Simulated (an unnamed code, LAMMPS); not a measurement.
**Amorphous polyacrylonitrile (as short chains C14N4H18) at 540 K (108 atoms): support functions against a reference**

Wanted: errors and times of a linear-scaling basis for amorphous polyacrylonitrile (as short chains C14N4H18) at 540 K (108 atoms). A setting counts as converged where the r.m.s. difference of forces stays under 1 % of the r.m.s. force.

Method: Kohn-Sham DFT, PBE+D3(BJ), PAW (set soft_2), plane waves, in the unnamed code.

This is a report of a sequence of runs, with most program output left out.

### Step 1. Set-up

The cell holds 108 atoms: 42 C, 12 N and 54 H. Its edges and angles: a = 10.877 Å, b = 10.877 Å, c = 10.877 Å, α = 90.0°, β = 90.0°, γ = 90.0°. 3 polyacrylonitrile chains of 4 units with methyl end groups placed at random, at 0.938 g/cm³; overlaps pushed apart, then 20 ps at 800 K with MMFF94 bonds, angles, torsions, charges and radii (Halgren, J. Comput. Chem. 17, 490 (1996)) in harmonic and 12-6 forms. Snapshot after 30 ps at 540 K and fixed volume.

Before any run, some limits are plain. The network of contacts between molecules at the start is that of the classical potential that made the cell, and needn't be the one that DFT or experiment would give. The density was typed from a rule of thumb and may lie off the real one at this temperature. The Brillouin zone is sampled at Γ only, in a cell whose shortest periodic width is 11 Å.

### Step 2. How the cell was made

A classical potential makes the cell.

This step: classical MD, MMFF94 bonds, angles, torsions, charges and radii (Halgren, J. Comput. Chem. 17, 490 (1996)) in harmonic and 12-6 forms; charges of ions scaled by 0.8 (LAMMPS 22 Jul 2025 - Update 4).

Input file in.lmp:

```
# amorphous polyacrylonitrile
units real
atom_style full
boundary p p p
bond_style harmonic
angle_style harmonic
dihedral_style opls
improper_style harmonic
special_bonds lj 0 0 0.5 coul 0 0 0.75
read_data data.lmp
neigh_modify delay 0 every 1 check yes one 4000
comm_modify cutoff 12.0
timestep 0.5
thermo_style custom step time temp pe press density
thermo_modify norm yes
# push overlapping molecules apart
pair_style soft 2.6
pair_coeff * * 0.0
variable a equal ramp(1,60)
fix ad all adapt 1 pair soft a * * v_a
velocity all create 800 652225 mom yes dist gaussian
fix lim all nve/limit 0.03
fix lan all langevin 800 800 50 652226 zero yes
thermo 1000
run 3000 post no
unfix ad
pair_style lj/cut/coul/long 9.0
pair_modify mix arithmetic tail yes
pair_coeff 1 1 0.0678 3.3680   # C
pair_coeff 2 2 0.0678 3.5530   # C
pair_coeff 3 3 0.0721 3.3270   # N
pair_coeff 4 4 0.0216 2.5400   # H
kspace_style pppm 1.0e-4
thermo 100
# [... 16 lines left out ...]
compute msd all msd com yes
thermo 7500
fix md all nvt temp 540 540 100
run 30000 post no
print "== T540: mean square displacement over the hold $(c_msd[4]:%.2f) A^2"
unfix md
uncompute msd
write_dump all custom T540.dump id type xs ys zs modify sort id
```

On the command line:

```
$ lmp -in in.lmp -log none -nocite
```

The input also reads data.lmp (atoms, bonds and types; not printed here).

### Step 3. Plane-wave single point

The first run fixes the reference, at a cutoff of 420 eV.

Input file input.yaml:

```yaml
crystal:
  lattice:
    - [10.87734, 0.0, 0.0]
    - [0.0, 10.87734, 0.0]
    - [0.0, 0.0, 10.87734]
  atoms:
    - { symbol: C, position: [0.72823, 0.31198, 0.21239] }
    - { symbol: C, position: [0.7727, 0.17889, 0.18169] }
    - { symbol: C, position: [0.79094, 0.16882, 0.03988] }
    - { symbol: C, position: [0.85469, 0.04903, 0.01545] }
    - { symbol: "N", position: [0.90897, 0.95982, 0.99243] }
    - { symbol: C, position: [0.67411, 0.1831, 0.96165] }
    - { symbol: C, position: [0.7034, 0.17523, 0.82758] }
    - { symbol: C, position: [0.8115, 0.23867, 0.78018] }
    - { symbol: "N", position: [0.88814, 0.27253, 0.71517] }
    - { symbol: C, position: [0.60474, 0.19846, 0.7368] }
    - { symbol: C, position: [0.484, 0.1477, 0.78021] }
    - { symbol: C, position: [0.3901, 0.19611, 0.69542] }
    - { symbol: "N", position: [0.32181, 0.22459, 0.61922] }
    - { symbol: C, position: [0.49108, 0.00467, 0.77216] }
    - { symbol: C, position: [0.37054, 0.93471, 0.79618] }
    - { symbol: C, position: [0.29297, 0.9851, 0.89905] }
    - { symbol: "N", position: [0.22022, 0.02253, 0.96979] }
    - { symbol: C, position: [0.3993, 0.81225, 0.84214] }
    - { symbol: H, position: [0.716, 0.31655, 0.30916] }
    - { symbol: H, position: [0.79551, 0.38349, 0.18449] }
    - { symbol: H, position: [0.63312, 0.33391, 0.1897] }
    - { symbol: H, position: [0.86233, 0.16478, 0.22564] }
    - { symbol: H, position: [0.70818, 0.10937, 0.21312] }
    - { symbol: H, position: [0.85016, 0.24601, 0.01957] }
    - { symbol: H, position: [0.6055, 0.11399, 0.98949] }
    - { symbol: H, position: [0.64057, 0.26772, 0.97448] }
    - { symbol: H, position: [0.71923, 0.0871, 0.81156] }
    - { symbol: H, position: [0.58822, 0.29296, 0.73483] }
    - { symbol: H, position: [0.61925, 0.15417, 0.64816] }
    - { symbol: H, position: [0.46554, 0.18886, 0.87265] }
    - { symbol: H, position: [0.56078, 0.98166, 0.83944] }
    - { symbol: H, position: [0.54135, 0.98429, 0.68757] }
    - { symbol: H, position: [0.32028, 0.93217, 0.70764] }
    - { symbol: H, position: [0.31282, 0.75419, 0.83431] }
    - { symbol: H, position: [0.44688, 0.81898, 0.93244] }
    - { symbol: H, position: [0.46633, 0.76557, 0.78096] }
    - { symbol: C, position: [0.22568, 0.6324, 0.07491] }
    - { symbol: C, position: [0.24638, 0.59115, 0.2055] }
    - { symbol: C, position: [0.1526, 0.49747, 0.26048] }
    - { symbol: C, position: [0.0441, 0.5695, 0.28397] }
    - { symbol: "N", position: [0.95855, 0.62735, 0.30717] }
    - { symbol: C, position: [0.12185, 0.38735, 0.18242] }
    - { symbol: C, position: [0.22312, 0.29002, 0.15627] }
    - { symbol: C, position: [0.31445, 0.33182, 0.06571] }
    - { symbol: "N", position: [0.39071, 0.36099, 0.99374] }
    - { symbol: C, position: [0.28695, 0.24138, 0.2822] }
    - { symbol: C, position: [0.28505, 0.1008, 0.31097] }
    - { symbol: C, position: [0.36253, 0.03458, 0.22428] }
    - { symbol: "N", position: [0.42965, 0.96908, 0.17094] }
    - { symbol: C, position: [0.1594, 0.03988, 0.29835] }
    - { symbol: C, position: [0.10301, 0.06192, 0.42559] }
    - { symbol: C, position: [0.04941, 0.18873, 0.4194] }
    - { symbol: "N", position: [0.02119, 0.29112, 0.41881] }
    - { symbol: C, position: [0.99816, 0.9648, 0.42653] }
    - { symbol: H, position: [0.13444, 0.65039, 0.04814] }
    - { symbol: H, position: [0.25621, 0.56918, 0.00919] }
    - { symbol: H, position: [0.28481, 0.7032, 0.04736] }
    - { symbol: H, position: [0.24399, 0.67295, 0.26603] }
    - { symbol: H, position: [0.33277, 0.54296, 0.21787] }
    - { symbol: H, position: [0.17637, 0.47562, 0.36284] }
    - { symbol: H, position: [0.0783, 0.41148, 0.09369] }
    - { symbol: H, position: [0.03725, 0.34449, 0.2218] }
    - { symbol: H, position: [0.18532, 0.20931, 0.11866] }
    - { symbol: H, position: [0.24472, 0.27509, 0.37218] }
    - { symbol: H, position: [0.38473, 0.27182, 0.27566] }
    - { symbol: H, position: [0.32417, 0.08312, 0.40198] }
    - { symbol: H, position: [0.15449, 0.94476, 0.27252] }
    - { symbol: H, position: [0.10427, 0.08159, 0.22974] }
    - { symbol: H, position: [0.1428, 0.03659, 0.51636] }
    - { symbol: H, position: [0.94201, 0.97263, 0.34684] }
    - { symbol: H, position: [0.04161, 0.86414, 0.42734] }
    - { symbol: H, position: [0.93882, 0.96894, 0.50667] }
    - { symbol: C, position: [0.64835, 0.69861, 0.2001] }
    - { symbol: C, position: [0.59254, 0.76818, 0.30626] }
    - { symbol: C, position: [0.59311, 0.71068, 0.44187] }
    - { symbol: C, position: [0.50476, 0.61483, 0.44793] }
    - { symbol: "N", position: [0.43044, 0.53666, 0.45632] }
    - { symbol: C, position: [0.7231, 0.65898, 0.46814] }
    [... 24 atom lines left out ...]
    - { symbol: H, position: [0.08195, 0.56392, 0.86677] }
    - { symbol: H, position: [0.00775, 0.44314, 0.7821] }
    - { symbol: H, position: [0.12639, 0.47514, 0.59636] }
    - { symbol: H, position: [0.34383, 0.46289, 0.67644] }
    - { symbol: H, position: [0.28423, 0.52806, 0.81894] }
    - { symbol: H, position: [0.23538, 0.38073, 0.78914] }
kpoints:
  mp_grid: { grid: [1, 1, 1] }
hamiltonian:
  xc: pbe
  dispersion: d3bj
scf:
  occupations: { method: fixed }
output:
  forces: true
  stress: true
  populations: intrinsic
  dos:
    method: { smearing: { sigma: 0.08 } }
    de: 0.1
    projected: { site_lists: { C: [C], H: [H], "N": ["N"] } }
  eigenvalues: true
  write_density: true
  write_potential: true
  volumetric_format: npy
  elf: true
```

On the command line:

```
$ dft run input.yaml --threads 4 --pin off --max-ram 8192MiB --backend cpu --events-out ev --progress --plain --runs-dir out
```

It took 12 s on 4 threads of Arm Neoverse V2, shared host; peak memory 1.3 GiB; 45 s of CPU time.

The program notes that the exchange-correlation potential is rough where the density is thin.

Read from the output:

```yaml
free_energy: -16004.3543 eV
free_energy_per_atom: -148.1885 eV/atom
scf_cycles: 10
pressure: 1.669 GPa
r_m_s_force_component: 1.107 eV/Å
longest_force: 5.377 eV/Å
fermi_energy: -2.587 eV
spacing_of_highest_filled_and_lowest_empty_level: 5.788 eV
```

The r.m.s. force component of 1.1 eV/Å and the pressure of 1.7 GPa set the scale for the differences below.

### Step 4. Support functions medium

With localised support functions most steps grow linearly with size, though the diagonalisation grows faster unless the density matrix is cut; this run measures error and cost at this size.

This step: Kohn-Sham DFT, PBE+D3(BJ), PAW (set soft_2), localised support functions (medium) (unnamed code).

input.yaml, the sections that differ from step 3:

```yaml
scf:
  occupations: { method: fixed }
  eigensolver: { kind: { support_functions: { accuracy: medium } } }
  max_iter: 150
output:
  forces: true
  eigenvalues: true
# crystal, kpoints, hamiltonian: as in step 3
```

Run time: 55 s. Hardware: 4 threads; peak memory 2.4 GiB; 3.6 min of CPU time.

The program notes that the band table was not solved further than the SCF left it and it switched symmetry off.

Keys that differ from the reference: support_functions.accuracy = "medium" and scf.max_iter = 150.

Forces differ from the reference by 6.5 meV/Å r.m.s., 0.58 % of their size, within a tolerance of 1 %; the energy by -3.6 meV/atom. It took 55 s and 14 cycles; the reference's time can't be set against it, since the two runs asked for unlike analyses.

### Step 5. Support functions low

This step: Kohn-Sham DFT, PBE+D3(BJ), PAW (set soft_2), localised support functions (low) (unnamed code).

input.yaml, the sections that differ from step 4:

```yaml
scf:
  occupations: { method: fixed }
  eigensolver: { kind: { support_functions: { accuracy: low } } }
  max_iter: 150
# crystal, kpoints, hamiltonian, output: as in step 4
```

The job ended after 51 s (4 threads; peak memory 2.4 GiB; 3.3 min of CPU time).

Keys that differ from the reference: support_functions.accuracy = "low" and scf.max_iter = 150.

Forces differ from the reference by 6.5 meV/Å r.m.s., 0.59 % of their size, within a tolerance of 1 %; the energy by -3.6 meV/atom. It took 51 s and 12 cycles; the reference's time can't be set against it, since the two runs asked for unlike analyses.

### Step 6. Support functions high

The cell is solved in localised support functions.

This step: Kohn-Sham DFT, PBE+D3(BJ), PAW (set soft_2), localised support functions (high) (unnamed code).

input.yaml, the sections that differ from step 5:

```yaml
scf:
  occupations: { method: fixed }
  eigensolver: { kind: { support_functions: { accuracy: high } } }
  max_iter: 150
# crystal, kpoints, hamiltonian, output: as in step 5
```

The job ended after 3.7 min (4 threads; peak memory 5.5 GiB).

Keys that differ from the reference: support_functions.accuracy = "high" and scf.max_iter = 150.

Forces differ from the reference by 6.3 meV/Å r.m.s., 0.57 % of their size, within a tolerance of 1 %; the energy by -3.6 meV/atom. It took 3.7 min and 18 cycles; the reference's time can't be set against it, since the two runs asked for unlike analyses.

### Step 7. Support functions medium, radius 3.39 Å

The radius confines each support function; a larger one gives more freedom and more work per atom.

This step: Kohn-Sham DFT, PBE+D3(BJ), PAW (set soft_2), localised support functions (medium) (unnamed code).

input.yaml, the sections that differ from step 6:

```yaml
scf:
  occupations: { method: fixed }
  eigensolver: { kind: { support_functions: { accuracy: medium, radius: 3.39 } } }
  max_iter: 150
# crystal, kpoints, hamiltonian, output: as in step 6
```

The job ended after 51 s (4 threads; peak memory 2.3 GiB; 3.3 min of CPU time).

Keys that differ from the reference: support_functions.accuracy = "medium", support_functions.radius = 3.39 and scf.max_iter = 150.

Forces differ from the reference by 6.5 meV/Å r.m.s., 0.58 % of their size, within a tolerance of 1 %; the energy by -3.6 meV/atom. It took 51 s and 14 cycles; the reference's time can't be set against it, since the two runs asked for unlike analyses.

### Step 8. Support functions medium, radius 3.67 Å

input.yaml, the sections that differ from step 7:

```yaml
scf:
  occupations: { method: fixed }
  eigensolver: { kind: { support_functions: { accuracy: medium, radius: 3.67 } } }
  max_iter: 150
# crystal, kpoints, hamiltonian, output: as in step 7
```

The job ended after 61 s (4 threads; peak memory 2.6 GiB; 3.9 min of CPU time).

Keys that differ from the reference: support_functions.accuracy = "medium", support_functions.radius = 3.67 and scf.max_iter = 150.

Forces differ from the reference by 6.5 meV/Å r.m.s., 0.58 % of their size, within a tolerance of 1 %; the energy by -3.6 meV/atom. It took 61 s and 14 cycles; the reference's time can't be set against it, since the two runs asked for unlike analyses.

### Step 9. Support functions medium, radius 3.92 Å

input.yaml, the sections that differ from step 8:

```yaml
scf:
  occupations: { method: fixed }
  eigensolver: { kind: { support_functions: { accuracy: medium, radius: 3.92 } } }
  max_iter: 150
# crystal, kpoints, hamiltonian, output: as in step 8
```

Wall time 73 s (4 threads); peak memory 2.9 GiB; 4.7 min of CPU time.

Keys that differ from the reference: support_functions.accuracy = "medium", support_functions.radius = 3.92 and scf.max_iter = 150.

Forces differ from the reference by 6.4 meV/Å r.m.s., 0.58 % of their size, within a tolerance of 1 %; the energy by -3.6 meV/atom. It took 73 s and 14 cycles; the reference's time can't be set against it, since the two runs asked for unlike analyses.

### Step 10. Support functions medium, radius 4.2 Å

input.yaml, the sections that differ from step 9:

```yaml
scf:
  occupations: { method: fixed }
  eigensolver: { kind: { support_functions: { accuracy: medium, radius: 4.2 } } }
  max_iter: 150
# crystal, kpoints, hamiltonian, output: as in step 9
```

The job ended after 90 s (4 threads; peak memory 3.2 GiB).

Keys that differ from the reference: support_functions.accuracy = "medium", support_functions.radius = 4.2 and scf.max_iter = 150.

Forces differ from the reference by 6.4 meV/Å r.m.s., 0.58 % of their size, within a tolerance of 1 %; the energy by -3.6 meV/atom. It took 90 s and 14 cycles; the reference's time can't be set against it, since the two runs asked for unlike analyses.

### Step 11. Support functions medium, radius 4.72 Å

input.yaml, the sections that differ from step 10:

```yaml
scf:
  occupations: { method: fixed }
  eigensolver: { kind: { support_functions: { accuracy: medium, radius: 4.72 } } }
  max_iter: 150
# crystal, kpoints, hamiltonian, output: as in step 10
```

Elapsed: 2.3 min, on 4 threads; peak memory 4 GiB.

Keys that differ from the reference: support_functions.accuracy = "medium", support_functions.radius = 4.72 and scf.max_iter = 150.

Forces differ from the reference by 6.4 meV/Å r.m.s., 0.58 % of their size, within a tolerance of 1 %; the energy by -3.6 meV/atom. It took 2.3 min and 14 cycles; the reference's time can't be set against it, since the two runs asked for unlike analyses.

### Step 12. Support functions medium, radius 5.25 Å

input.yaml, the sections that differ from step 11:

```yaml
scf:
  occupations: { method: fixed }
  eigensolver: { kind: { support_functions: { accuracy: medium, radius: 5.25 } } }
  max_iter: 150
# crystal, kpoints, hamiltonian, output: as in step 11
```

It took 3.5 min on 4 threads; peak memory 5.1 GiB.

Keys that differ from the reference: support_functions.accuracy = "medium", support_functions.radius = 5.25 and scf.max_iter = 150.

Forces differ from the reference by 6.4 meV/Å r.m.s., 0.58 % of their size, within a tolerance of 1 %; the energy by -3.6 meV/atom. It took 3.5 min and 14 cycles; the reference's time can't be set against it, since the two runs asked for unlike analyses.

### Step 13. Support functions medium, radius 2.97 Å

input.yaml, the sections that differ from step 12:

```yaml
scf:
  occupations: { method: fixed }
  eigensolver: { kind: { support_functions: { accuracy: medium, radius: 2.97 } } }
  max_iter: 150
# crystal, kpoints, hamiltonian, output: as in step 12
```

Run time: 1.4 s. Hardware: 4 threads; peak memory 0.23 GiB.

The program refuses radii under 3.33 Å for these atoms at this level.

### Step 14. A repeat

The input is that of the reference in all keys that bear on the result, so the run is a repeat.

This step: Kohn-Sham DFT, PBE+D3(BJ), PAW (set soft_2), plane waves (unnamed code).

input.yaml, the sections that differ from step 13:

```yaml
kpoints:
  mp_grid: { grid: [1, 1, 1], shift: [0.0, 0.0, 0.0] }
scf:
  occupations: { method: fixed }
output:
  forces: true
  stress: true
  populations: true
  dos:
    method: { smearing: { sigma: 0.08 } }
    de: 0.1
    projected: { site_lists: { C: [C], H: [H], "N": ["N"] } }
  eigenvalues: true
# crystal, hamiltonian: as in step 13
```

Wall time 11 s (4 threads); peak memory 1.2 GiB.

Forces differ from the reference by 0.001 meV/Å r.m.s., 1.0e-4 % of their size.

### Step 15. Cost against change

Differences are against the plane-wave reference (Kohn-Sham DFT, PBE+D3(BJ), PAW (set soft_2), plane waves), whose r.m.s. force component is 1.11 eV/Å. Energies are set beside the reference only for runs with its functional, potentials and electron count. Times are for 4 threads of Arm Neoverse V2, shared host. The reference's time includes the DOS, ELF, the stress and grids, which some other runs skip.

| run | Δ force, r.m.s. (meV/Å) | share of r.m.s. force (%) | Δ energy (meV/atom) | Δ pressure (GPa) | Δ gap (eV) | cycles | time | host memory (GiB) |
| --- | --- | --- | --- | --- | --- | --- | --- | --- |
| reference | - | - | - | - | - | 10 | 12 s | 1.3 |
| support functions medium | 6.47 | 0.584 | -3.61 | - | 0 | 14 | 55 s | 2.4 |
| support functions low | 6.54 | 0.591 | -3.61 | - | 9.0e-4 | 12 | 51 s | 2.4 |
| support functions high | 6.32 | 0.571 | -3.61 | - | -1.0e-4 | 18 | 3.7 min | 5.5 |
| support functions medium, radius 3.39 Å | 6.47 | 0.584 | -3.61 | - | 0 | 14 | 51 s | 2.3 |
| support functions medium, radius 3.67 Å | 6.45 | 0.583 | -3.61 | - | 0 | 14 | 61 s | 2.6 |
| support functions medium, radius 3.92 Å | 6.44 | 0.582 | -3.61 | - | 0 | 14 | 73 s | 2.9 |
| support functions medium, radius 4.2 Å | 6.44 | 0.582 | -3.61 | - | 1.0e-4 | 14 | 90 s | 3.2 |
| support functions medium, radius 4.72 Å | 6.44 | 0.582 | -3.61 | - | 1.0e-4 | 14 | 2.3 min | 4.0 |
| support functions medium, radius 5.25 Å | 6.44 | 0.582 | -3.61 | - | 1.0e-4 | 14 | 3.5 min | 5.1 |
| repeat of the reference | 0.001 | 1.0e-4 | 0 | 0 | 0 | 10 | 11 s | 1.2 |

(Part 1 of 2 ends here.)

[Logs are printed without paths, hosts, clocks, repeated set-up lines and the standing remarks that a program may print on its own settings, such as how far it seeks lower states.]

[Hosts, paths, dates, database ids (printed as entryN), source tags and the programs' standing remarks are cut or masked in the printed files.]

[The MMFF94 radii named for the starting cell were scaled by 0.96; in molecules described by MMFF94, hydrogen bound to N, O or S took a small fixed 12-6 site in their place.]
